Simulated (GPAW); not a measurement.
# Calculated records

```
! title: How the form of the self-energy moves the gap of MgCdTe2 (P-4m2)
! method: DFT, LDA, plane waves, PAW (and 3 further levels or steps)
! program: GPAW 26.7.0
! settings of one run: cutoff 450 eV, GPAW PAW setups 1.2.1 data release, 2×2×2 k-mesh, nbands 474
! cost: 6 runs, 4.5 min in all on 4 MPI ranks of Arm Neoverse V2, shared host (the runs of this entry)
! notes: The cell and positions are those that the Materials Project relaxed with its own functionals (PBE, PBE+U or r2SCAN), kept fixed. Limits: no spin-orbit coupling. Bands and cutoff are finite, so the gap is not at the basis limit. The miss can reach some tenths of an eV and take either sign; the mesh is an error of its own. The 2×2×2 mesh is coarse for this cell, which bears on the long-range parts of exchange and screening.
! G0W0, Godby-Needs plasmon pole: 2.276 eV
! one-shot HSE06: 2.319 eV
! G0W0, extrapolated in the cutoff: 2.344 eV
! one-shot PBE0: 3.050 eV
! G0W0, full frequency, Hilbert transform: 2.268 eV
! known limits: not at the basis limit; no spin-orbit coupling; coarse k mesh
CELL_PARAMETERS angstrom
4.61362 0.00000 0.00000
0.00000 4.61362 0.00000
0.00000 0.00000 6.49047
ATOMIC_POSITIONS crystal
Mg 0.50000 0.50000 0.50000
Cd 0.00000 0.00000 0.00000
Te 0.00000 0.50000 0.25545
Te 0.50000 0.00000 0.74455
```

[Paths, hosts, dates, memory and timing lines, banners, echoed tables and standing remarks are left out of the program output.]

[Logs are printed without paths, hosts, clocks, repeated set-up lines and the standing remarks that a program may print on its own settings, such as how far it seeks lower states.]

[Runs of the session that timed out or met a known fault of the program may be left out.]

[Hosts, paths, dates, database ids (printed as entryN), source tags and the programs' standing remarks are cut or masked in the printed files.]
